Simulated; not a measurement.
## How many bands does the GW gap of MoS2 (P-6m2) need?

Aim: see how the G0W0 gap of MoS2 (P-6m2) on LDA moves with empty bands and screening cutoff, and what each rung costs.

Calculated with an electronic-structure code; G0W0 on LDA, plane waves, PAW; PAW set soft_1.

**1. The starting structure**

It takes space group P-6m2 (No. 187, hexagonal). Conventional cell: a = 3.184 Å, b = 3.184 Å, c = 28.387 Å, α = 90.00°, β = 90.00°, γ = 120.00°. Nearest to Mo lie 6 S at 2.41 Å. Mo has 6 S at 2.41 Å nearest. S has 3 Mo at 2.41 Å nearest. Nearest to S lie 3 Mo at 2.41 Å. Farther neighbours and most contacts between anions are not listed.

The cell and positions are those that the Materials Project relaxed with its own functionals (PBE, PBE+U or r2SCAN), kept fixed. This is not the form that MoS2 usually takes at ambient conditions.

**2. 170 empty bands, screening to 45 eV**

G0W0 replaces the xc potential by the self-energy, built once from these orbitals. Only a window of levels is corrected, while the sums run over the empty bands that the input names. This step takes PAW set soft_1 files.

input.yaml

```yaml
crystal:
  lattice:
    - [3.1840155185, 0.0, 0.0]
    - [-1.5920077592, 2.757438325, 0.0]
    - [0.0, 0.0, 28.3873198]
  atoms:
    - { symbol: Mo, position: [0.66666667, 0.33333333, 0.0] }
    - { symbol: Mo, position: [0.33333333, 0.66666667, 0.77183523] }
    - { symbol: Mo, position: [0.33333333, 0.66666667, 0.22816477] }
    - { symbol: S, position: [0.33333333, 0.66666667, 0.05466588] }
    - { symbol: S, position: [0.66666667, 0.33333333, 0.82650691] }
    - { symbol: S, position: [0.66666667, 0.33333333, 0.28281249] }
    - { symbol: S, position: [0.33333333, 0.66666667, 0.94533412] }
    - { symbol: S, position: [0.66666667, 0.33333333, 0.71718751] }
    - { symbol: S, position: [0.66666667, 0.33333333, 0.17349309] }
kpoints:
  mp_grid: { grid: [6, 6, 1] }
hamiltonian:
  xc: lda
  pseudopotentials: { kind: paw, paw: { folder: soft_1 }, xc_functional: pbe }
scf:
  occupations: { method: fixed }
gw:
  n_empty_bands: 170
  ecut_chi: 45
  qp_bands: [v3, c3]
  qp_kpoints: band_edges
  screening: { model: contour_deformation }
```

Command:

```bash
$ dft run input.yaml --threads 3 --pin off --max-ram 92160MiB --backend cuda --events-out ev --progress --plain --runs-dir out --devices 1 --max-vram 13GiB
```

Numbers of over 12 decimals in the logs are rounded to 6 here.

The log of the run:

```text
GPUs: using 1 of 1 available (devices: 1).
Engine: dft, x86_64-unknown-linux-gnu
Pseudopotentials: kind: paw
Pseudopotential: Mo, paw, valence charge 14, recommended cutoff 420 eV (normal), soft_1/Mo.paw
Pseudopotential: S, paw, valence charge 6, recommended cutoff 420 eV (normal), soft_1/S.paw
Functional definition: SPW92
  exchange = slater_x
  correlation = pw_c
device memory: the entry about to start is reckoned to put 4.0 GiB on a device that reports 36.5 GiB free (of which the cap on the GPU budget leaves the run 13.0 GiB)
GPU FFT provider: cuFFT
GPU libraries: cuBLAS 13.8.2, cuFFT 12.4.0, cuSOLVER 12.3.4
Crystal: 9 atoms, lattice volume = 249.233 Å³
Basis set: ecut = 420 eV, 4895 PW (Γ)
Bands: 48, of which v1, the nominal top of the filled ones, is band 39 counted from 1 (38 counted from 0)
Symmetry: 12 space group operations
Space group: P-6m2 (ITA 187), of the structure as read, at distance tolerance 6.3e-5 Å
k-points: 7 of 36 (time reversal used)
Non-local potential: Mo, projectors of the file, l = 0: 3, l = 1: 2, l = 2: 2, l = 3: 1
Non-local potential: S, projectors of the file, l = 0: 2, l = 1: 2, l = 2: 1
PAW form: soft (Blöchl's): semilocal exchange-correlation on the pseudo side does not see the compensation charge
PAW frozen core: Mo, regenerated for the run's functional, and the local potential with it (the file was generated under x = pbe(κ = 0.804, μ = 0.219515), c = pbe(β = 0.066725))
PAW frozen core: S, regenerated for the run's functional, and the local potential with it (the file was generated under x = pbe(κ = 0.804, μ = 0.219515), c = pbe(β = 0.066725))
PAW one-centre angular grid: Mo, 590 points (default); XC on 64 Gauss nodes
PAW one-centre angular grid: S, 110 points (default); XC on 64 Gauss nodes
Initial density: superposition of atomic densities (neutral atoms: chi_scale 0, normalization atom)
Initial wavefunctions: pseudopotential atomic-orbital guess
GPU buffer pool allocated for 110592 grid points (all kernels)
GPU transforms: local potential and band sums: pruned to the plane-wave sphere, on 24×24×192
Functional: x = slater, c = lda
SCF iter   1: F=—  HF=-19759.002567 eV  |F-HF|=—  |Δ(HF+E_count)|=         —  Δρ=7.09e-2  dr2=1.90e1  ethr=3.10e-3  ⟨swp⟩=5.6  Hψ=1526  notcnv=0  defer=27
preconditioner: auto → Resta (q_TF=auto, 2.248 Å⁻¹)  ε∞=5.1  [insulator: Δε(μ)=1.176 eV  Ē_g=8.563 eV  n_scr=20 (ndim 8)  ℏωp=17.3 eV  f_vac=0.320  ε∞_Penn≈5.1  vacuum switching on, ρ_ref=5.3e-3 e/Å³]
SCF iter   2: F=—  HF=-19755.303012 eV  |F-HF|=—  |Δ(HF+E_count)|=    3.70e0  Δρ=2.88e-2  dr2=5.42e0  ethr=3.10e-3  ⟨swp⟩=3.9  Hψ=841  notcnv=0  defer=36
SCF iter   3: F=—  HF=-19754.611248 eV  |F-HF|=—  |Δ(HF+E_count)|=   6.92e-1  Δρ=1.49e-2  dr2=5.39e-1  ethr=3.10e-3  ⟨swp⟩=3.0  Hψ=558  notcnv=0  defer=35
SCF iter   4: F=—  HF=-19754.449596 eV  |F-HF|=—  |Δ(HF+E_count)|=   1.62e-1  Δρ=2.99e-3  dr2=5.14e-2  ethr=6.91e-4  ⟨swp⟩=2.9  Hψ=579  notcnv=0  defer=38
SCF iter   5: F=—  HF=-19754.443431 eV  |F-HF|=—  |Δ(HF+E_count)|=   6.16e-3  Δρ=9.57e-4  dr2=4.25e-3  ethr=6.59e-5  ⟨swp⟩=2.7  Hψ=543  notcnv=0  defer=46
SCF iter   6: F=—  HF=-19754.443227 eV  |F-HF|=—  |Δ(HF+E_count)|=   2.03e-4  Δρ=3.87e-4  dr2=1.52e-3  ethr=5.45e-6  ⟨swp⟩=2.1  Hψ=479  notcnv=0  defer=48
SCF iter   7: F=—  HF=-19754.443124 eV  |F-HF|=—  |Δ(HF+E_count)|=   1.04e-4  Δρ=2.02e-4  dr2=2.60e-4  ethr=1.95e-6  ⟨swp⟩=2.0  Hψ=449  notcnv=0  defer=47
SCF iter   8: F=—  HF=-19754.443122 eV  |F-HF|=—  |Δ(HF+E_count)|=   1.04e-6  Δρ=9.02e-5  dr2=4.73e-5  ethr=3.34e-7  ⟨swp⟩=2.3  Hψ=462  notcnv=0  defer=41
SCF iter   9: F=—  HF=-19754.443120 eV  |F-HF|=—  |Δ(HF+E_count)|=   2.15e-6  Δρ=4.37e-5  dr2=1.50e-5  ethr=6.07e-8  ⟨swp⟩=2.0  Hψ=441  notcnv=0  defer=34
SCF iter  10: F=—  HF=-19754.443119 eV  |F-HF|=—  |Δ(HF+E_count)|=   1.32e-6  Δρ=1.00e-5  dr2=6.26e-7  ethr=1.92e-8  ⟨swp⟩=2.0  Hψ=452  notcnv=0  defer=34
SCF iter  11: F=-19754.443119 eV  HF=-19754.443119 eV  |F-HF|=2.38e-8  |Δ(HF+E_count)|=   7.25e-8  Δρ=3.85e-6  dr2=6.93e-8  ethr=1.28e-10  ⟨swp⟩=12.7  Hψ=1416  notcnv=0
SCF 1 converged in 11 iterations: F = -19754.443119 eV  dr2 = 6.93e-8
  greatest PAW one-centre occupation: 0.998 electrons in one spin orbital (limit 2), on the Mo atom at site 1 (counted from 0), in its partial waves of l = 0
device memory: the entry about to start is reckoned to put 5.1 GiB on a device that reports 36.3 GiB free (of which the cap on the GPU budget leaves the run 13.0 GiB)
NSCF: frozen V_eff on 7 k-points
the band table was solved once the SCF had ended and its energy, with any forces and stress, was formed, with the checks that follow a solve (1432 applications of the Hamiltonian). They found nothing against the state; the energy, forces and stress were not computed again (output.eigenvalues in the input reference)
device memory: the entry about to start is reckoned to put 4.7 GiB on a device that reports 36.7 GiB free (of which the cap on the GPU budget leaves the run 13.0 GiB)
NSCF: frozen V_eff on 7 k-points
G₀W₀ screening: q 1/7
[... further progress lines ...]
SCF converged after 11 iterations
Free energy (F): -19754.443119 eV
Harris-Foulkes:  -19754.443119 eV  (|F-HF|=2.38e-8)
Internal energy: -19754.443119 eV  (E = F + TS)
E sigma→0 (E₀):  -19754.443119 eV
Fermi energy:    4.711845 eV
--- Per-component energies (eV) ---
  E_band       = -931.312185
  E_kinetic    = 1902.975507
  E_local      = -40637.512214  (includes V_loc(G=0)·N_el)
  E_nonlocal   = 672.251180
  E_hartree    = 19418.186966
  E_xc         = -1054.851902
  E_vxc        = -1155.777091  (∫ρ·V_xc dr)
  E_paw        = -12760.060542  (= ΣΔE_a)
  E_vpaw       = -549.615462  (= ΣTr[D̂ρ^β])
  E_aug_tail   = 0.000116  (compensation charges beyond the density's cutoff)
  E_ewald      = 12702.230137
  E_core_change = 2.337633  (= ΣΔE_core)
  E_smearing   = -0.000000  (= −TS)
  E_closure    = 0.000000  (closes the sum)
  Σ components = -19754.443119   (vs F -19754.443119, Δ=0.00e0)
--- Band table (eV; the first three rows and the last of 7) ---
  k-point 0: bands = [... 35 lower, 3.0798, 4.0347, 4.4295, 4.7118, 6.9957, 6.9957, 7.0019, 7.0019, ... 5 higher]
  k-point 1: bands = [... 35 lower, 3.4693, 3.8754, 4.0493, 4.1386, 6.4280, 6.5597, 6.7128, 6.7522, ... 5 higher]
  k-point 2: bands = [... 35 lower, 2.8691, 3.2128, 3.2815, 3.3278, 6.3891, 6.4238, 6.4545, 6.4832, ... 5 higher]
  k-point 6: bands = [... 35 lower, 2.1923, 4.1635, 4.1994, 4.2337, 5.8583, 5.8592, 5.8594, 7.0272, ... 5 higher]
--- G₀W₀: contour deformation, 7 samples at zero and on the imaginary axis and 1 off it, 36 q-points, 170 empty bands' worth ---
  eigenvalues of the whole cell's RPA ε∞ on this k-mesh (on a slab, of 1 + 4πα/V) = 2.1770, 10.7941, 10.7941; static W/v taken at q = 0 is 0.199141
  bands read: the sum over 209 bands ends inside a degenerate multiplet in 1 slot, whose members it reads at an even weight; the widest, k=0: bands 209 to 210 (counted from 1) at 1/2 each
  gw.qp_kpoints: band_edges: 6 of 7 stored k-points solved, in 1 pass; an edge of the gap read off the rows below is read off those points alone
    valence top: of the k-points left out ik 2 came nearest to being solved in a further pass, in band 39 (counted from 1, as in the quasiparticle table): it holds the edge there only if its correction is more favourable than any solved in that band by at least 1.286 eV; those differ by 0.306 eV
    conduction bottom: of the k-points left out ik 2 came nearest to being solved in a further pass, in band 40 (counted from 1, as in the quasiparticle table): it holds the edge there only if its correction is more favourable than any solved in that band by at least 0.436 eV; those differ by 0.308 eV
    ik  band        ε_KS         Σx   Σc(E_QP)       V_xc       Z   E_QP_lin       E_QP  E_QP is
     0    37      4.0347   -18.3670     1.3586   -17.5575  0.7328     4.5784     4.5837  root
     0    38      4.4295   -18.9408     1.2930   -18.2287  0.7362     5.0054     5.0103  root
     0    39      4.7118   -19.4141     1.1481   -18.9214  0.7389     5.3621     5.3673  root
     0    40      6.9957   -13.6826    -3.8041   -18.6103  0.7393     8.1664     8.1193  root
     0    41      6.9957   -13.6826    -3.8041   -18.6103  0.7393     8.1664     8.1193  root
     0    42      7.0019   -13.6575    -3.8050   -18.5908  0.7360     8.1808     8.1302  root
     1    37      3.8754   -19.0193     1.5159   -18.0827  0.7309     4.4489     4.4548  root
     1    38      4.0493   -19.2535     1.5156   -18.3157  0.7331     4.6216     4.6270  root
     1    39      4.1386   -19.3793     1.4297   -18.5702  0.7358     4.7534     4.7592  root
     1    40      6.4280   -13.2240    -3.6299   -17.8784  0.7402     7.4849     7.4526  root
     1    41      6.5597   -13.3891    -3.7045   -18.1496  0.7369     7.6537     7.6157  root
     1    42      6.7128   -13.5910    -3.8298   -18.5279  0.7364     7.8652     7.8199  root
     3    37      3.5844   -17.8193     1.7195   -16.5034  0.7421     3.9850     3.9880  root
     3    38      3.6139   -17.9971     1.6891   -16.7223  0.7385     4.0250     4.0282  root
     3    39      3.6306   -18.1441     1.6706   -16.9209  0.7394     4.0744     4.0781  root
     3    40      6.4515   -16.5231    -4.1579   -22.0135  0.7237     7.8506     7.7841  root
     3    41      6.4612   -16.5196    -4.1583   -22.0145  0.7213     7.8668     7.7978  root
     3    42      6.4697   -16.5166    -4.1688   -22.0168  0.7229     7.8686     7.8012  root
     4    37      3.4482   -19.7025     1.7118   -18.6353  0.7275     4.0848     4.0927  root
     4    38      3.4512   -19.7152     1.6937   -18.6598  0.7248     4.0814     4.0895  root
     4    39      3.4533   -19.7086     1.6988   -18.6377  0.7242     4.0733     4.0812  root
     4    40      5.9512   -13.1672    -3.4859   -17.6792  0.7464     7.0065     6.9773  root
     4    41      6.1595   -13.5044    -3.5880   -18.1635  0.7404     7.2661     7.2306  root
     4    42      6.3694   -14.0076    -3.7302   -18.8509  0.7357     7.5259     7.4824  root
[...]
5    41      6.4368   -15.4792    -3.7676   -20.4409  0.7264     7.6833     7.6309  root
     5    42      6.5325   -15.9366    -3.8567   -21.0180  0.7242     7.8131     7.7572  root
     6    37      4.1635   -19.1900     0.9507   -18.9740  0.7373     4.8913     4.8983  root
     6    38      4.1994   -19.2943     0.9344   -19.0938  0.7350     4.9263     4.9334  root
     6    39      4.2337   -19.3998     0.9360   -19.2174  0.7371     4.9802     4.9873  root
     6    40      5.8583   -16.0322    -3.4107   -20.6765  0.7370     7.1287     7.0919  root
     6    41      5.8592   -16.0301    -3.4047   -20.6761  0.7328     7.1404     7.1004  root
     6    42      5.8594   -16.0292    -3.4046   -20.6750  0.7328     7.1405     7.1005  root
```

Run time: 27 s. Hardware: 1 × NVIDIA H100 80GB HBM3 (shared by 6 runs) with 3 threads of AMD EPYC 7R13 (Zen 3), shared host; peak memory 1.2 GiB.

The column dr2 measures how far the density is from self-consistency, as an energy; F and HF (Harris–Foulkes) agree once it is small.

This step gave:

| Quantity | Value |
| --- | --- |
| bands summed | 209 |
| RPA ε∞ on this mesh (eigenvalues) | 2.177, 10.79, 10.79 |
| plane waves in the screening matrix | 169 |
| q-points in the mesh | 36 |
| G0W0 gap on the mesh | 1.610 eV |
| k of the valence top | 0, 0, 0 |
| k of the conduction bottom | 0.1667, 0.1667, 0 |
| starting gap on the mesh | 1.146 eV |
| Z at the valence top | 0.7389 |
| Z at the conduction bottom | 0.7464 |
| least direct G0W0 gap on the computed points | 2.105 eV |

The gap on the mesh goes from 1.15 eV to 1.61 eV, a correction of +0.46 eV, though a band edge has moved to another state.

**3. 483 empty bands, screening to 90 eV**

Another rung: the empty bands reach about as high as the screening cutoff, so the two stay in balance.

Changes to input.yaml since step 2:

```diff
@@ -23,4 +23,4 @@
 gw:
-  n_empty_bands: 170
-  ecut_chi: 45
+  n_empty_bands: 483
+  ecut_chi: 90
   qp_bands: [v3, c3]
```

The log of the run:

```text
GPUs: using 1 of 1 available (devices: 1).
[...]
GPU FFT provider: cuFFT
GPU libraries: cuBLAS 13.8.2, cuFFT 12.4.0, cuSOLVER 12.3.4
Crystal: 9 atoms, lattice volume = 249.233 Å³
Basis set: ecut = 420 eV, 4895 PW (Γ)
Bands: 48, of which v1, the nominal top of the filled ones, is band 39 counted from 1 (38 counted from 0)
Symmetry: 12 space group operations
[...]
k-points: 7 of 36 (time reversal used)
[...]
GPU buffer pool allocated for 110592 grid points (all kernels)
[...]
SCF iter   1: F=—  HF=-19759.002567 eV  |F-HF|=—  |Δ(HF+E_count)|=         —  Δρ=7.09e-2  dr2=1.90e1  ethr=3.10e-3  ⟨swp⟩=5.6  Hψ=1526  notcnv=0  defer=27
[...]
SCF iter  11: F=-19754.443119 eV  HF=-19754.443119 eV  |F-HF|=2.38e-8  |Δ(HF+E_count)|=   7.25e-8  Δρ=3.85e-6  dr2=6.93e-8  ethr=1.28e-10  ⟨swp⟩=12.7  Hψ=1416  notcnv=0
SCF 1 converged in 11 iterations: F = -19754.443119 eV  dr2 = 6.93e-8
[...]
NSCF: frozen V_eff on 7 k-points
[...]
G₀W₀ screening: q 1/7
[... further progress lines ...]
SCF converged after 11 iterations
Free energy (F): -19754.443119 eV
[...]
Internal energy: -19754.443119 eV  (E = F + TS)
E sigma→0 (E₀):  -19754.443119 eV
Fermi energy:    4.711845 eV
[...]
--- Band table (eV; the first three rows and the last of 7) ---
  k-point 0: bands = [... 35 lower, 3.0798, 4.0347, 4.4295, 4.7118, 6.9957, 6.9957, 7.0019, 7.0019, ... 5 higher]
  k-point 1: bands = [... 35 lower, 3.4693, 3.8754, 4.0493, 4.1386, 6.4280, 6.5597, 6.7128, 6.7522, ... 5 higher]
  k-point 2: bands = [... 35 lower, 2.8691, 3.2128, 3.2815, 3.3278, 6.3891, 6.4238, 6.4545, 6.4832, ... 5 higher]
  k-point 6: bands = [... 35 lower, 2.1923, 4.1635, 4.1994, 4.2337, 5.8583, 5.8592, 5.8594, 7.0272, ... 5 higher]
[...]
0    37      4.0347   -18.3670     0.9787   -17.5575  0.7251     4.2032     4.2038  root
     0    38      4.4295   -18.9408     0.8809   -18.2287  0.7278     4.5978     4.5982  root
     0    39      4.7118   -19.4141     0.7114   -18.9214  0.7299     4.9299     4.9306  root
     0    40      6.9957   -13.6826    -4.2191   -18.6103  0.7308     7.7179     7.7043  root
     0    41      6.9957   -13.6826    -4.2191   -18.6103  0.7308     7.7179     7.7043  root
     0    42      7.0019   -13.6575    -4.2151   -18.5908  0.7275     7.7348     7.7201  root
     1    37      3.8754   -19.0193     1.1205   -18.0827  0.7229     4.0586     4.0593  root
     1    38      4.0493   -19.2535     1.1044   -18.3157  0.7248     4.2154     4.2159  root
[...]
6    39      4.2337   -19.3998     0.5024   -19.2174  0.7292     4.5523     4.5537  root
     6    40      5.8583   -16.0322    -3.8566   -20.6765  0.7277     6.6605     6.6460  root
     6    41      5.8592   -16.0301    -3.8453   -20.6761  0.7236     6.6760     6.6598  root
     6    42      5.8594   -16.0292    -3.8452   -20.6750  0.7236     6.6761     6.6599  root
```

It took 41 s on 1 × NVIDIA H100 80GB HBM3 (shared by 6 runs) with 3 threads; peak memory 1.7 GiB; 66 s of CPU time.

Numbers from this step:

```
bands summed                                 : 522
RPA ε∞ on this mesh (eigenvalues)            : 2.175, 10.60, 10.60
plane waves in the screening matrix          : 517
q-points in the mesh                         : 36
G0W0 gap on the mesh                         : 1.678 eV
k of the valence top                         : 0, 0, 0
k of the conduction bottom                   : 0.1667, 0.1667, 0
starting gap on the mesh                     : 1.146 eV
Z at the valence top                         : 0.7299
Z at the conduction bottom                   : 0.7386
least direct G0W0 gap on the computed points : 2.092 eV
```

Against the run with 6×6×1 mesh, 170 empty bands, screening to 45 eV, PAW set soft_1 files, the gap moves by +0.07 eV.

**4. 1039 empty bands, screening to 150 eV**

Changes to input.yaml since step 3:

```diff
@@ -23,4 +23,4 @@
 gw:
-  n_empty_bands: 483
-  ecut_chi: 90
+  n_empty_bands: 1039
+  ecut_chi: 150.0
   qp_bands: [v3, c3]
```

The log of the run:

```text
GPUs: using 1 of 1 available (devices: 1).
[...]
GPU FFT provider: cuFFT
GPU libraries: cuBLAS 13.8.2, cuFFT 12.4.0, cuSOLVER 12.3.4
Crystal: 9 atoms, lattice volume = 249.233 Å³
Basis set: ecut = 420 eV, 4895 PW (Γ)
Bands: 48, of which v1, the nominal top of the filled ones, is band 39 counted from 1 (38 counted from 0)
Symmetry: 12 space group operations
[...]
k-points: 7 of 36 (time reversal used)
[...]
1    38      4.0493   -19.2535     0.8906   -18.3157  0.7216     4.0020     4.0021  root
[...]
6    39      4.2337   -19.3998     0.2861   -19.2174  0.7262     4.3372     4.3374  root
     6    40      5.8583   -16.0322    -4.0593   -20.6765  0.7231     6.4506     6.4432  root
     6    41      5.8592   -16.0301    -4.0462   -20.6761  0.7191     6.4672     6.4588  root
     6    42      5.8594   -16.0292    -4.0462   -20.6750  0.7191     6.4673     6.4589  root
[key lines of the parts left out:]
SCF converged after 11 iterations
Free energy (F): -19754.443119 eV
Fermi energy:    4.711845 eV
```

The job ended after 2 min (1 × NVIDIA H100 80GB HBM3 (shared by 6 runs) with 3 threads; peak memory 2.9 GiB).

This step gave:

```
bands summed                                 : 1078
RPA ε∞ on this mesh (eigenvalues)            : 2.173, 10.36, 10.36
plane waves in the screening matrix          : 1059
G0W0 gap on the mesh                         : 1.719 eV
k of the valence top                         : 0, 0, 0
k of the conduction bottom                   : 0.1667, 0.1667, 0
starting gap on the mesh                     : 1.146 eV
least direct G0W0 gap on the computed points : 2.106 eV
```

Against the run with 6×6×1 mesh, 483 empty bands, screening to 90 eV, PAW set soft_1 files, the gap moves by +0.04 eV.

(Continued in part 2 of 2.)

[Paths, hosts, dates, memory and timing lines, banners, echoed tables and standing remarks are left out of the program output.]

[Logs are printed without paths, hosts, clocks, repeated set-up lines and the standing remarks that a program may print on its own settings, such as how far it seeks lower states.]

[Runs of the session that timed out or met a known fault of the program may be left out.]

[Cells called generated may have been cut or substituted from an entry of the Crystallography Open Database or the Materials Project.]

[Hosts, paths, dates, database ids (printed as entryN), source tags and the programs' standing remarks are cut or masked in the printed files.]
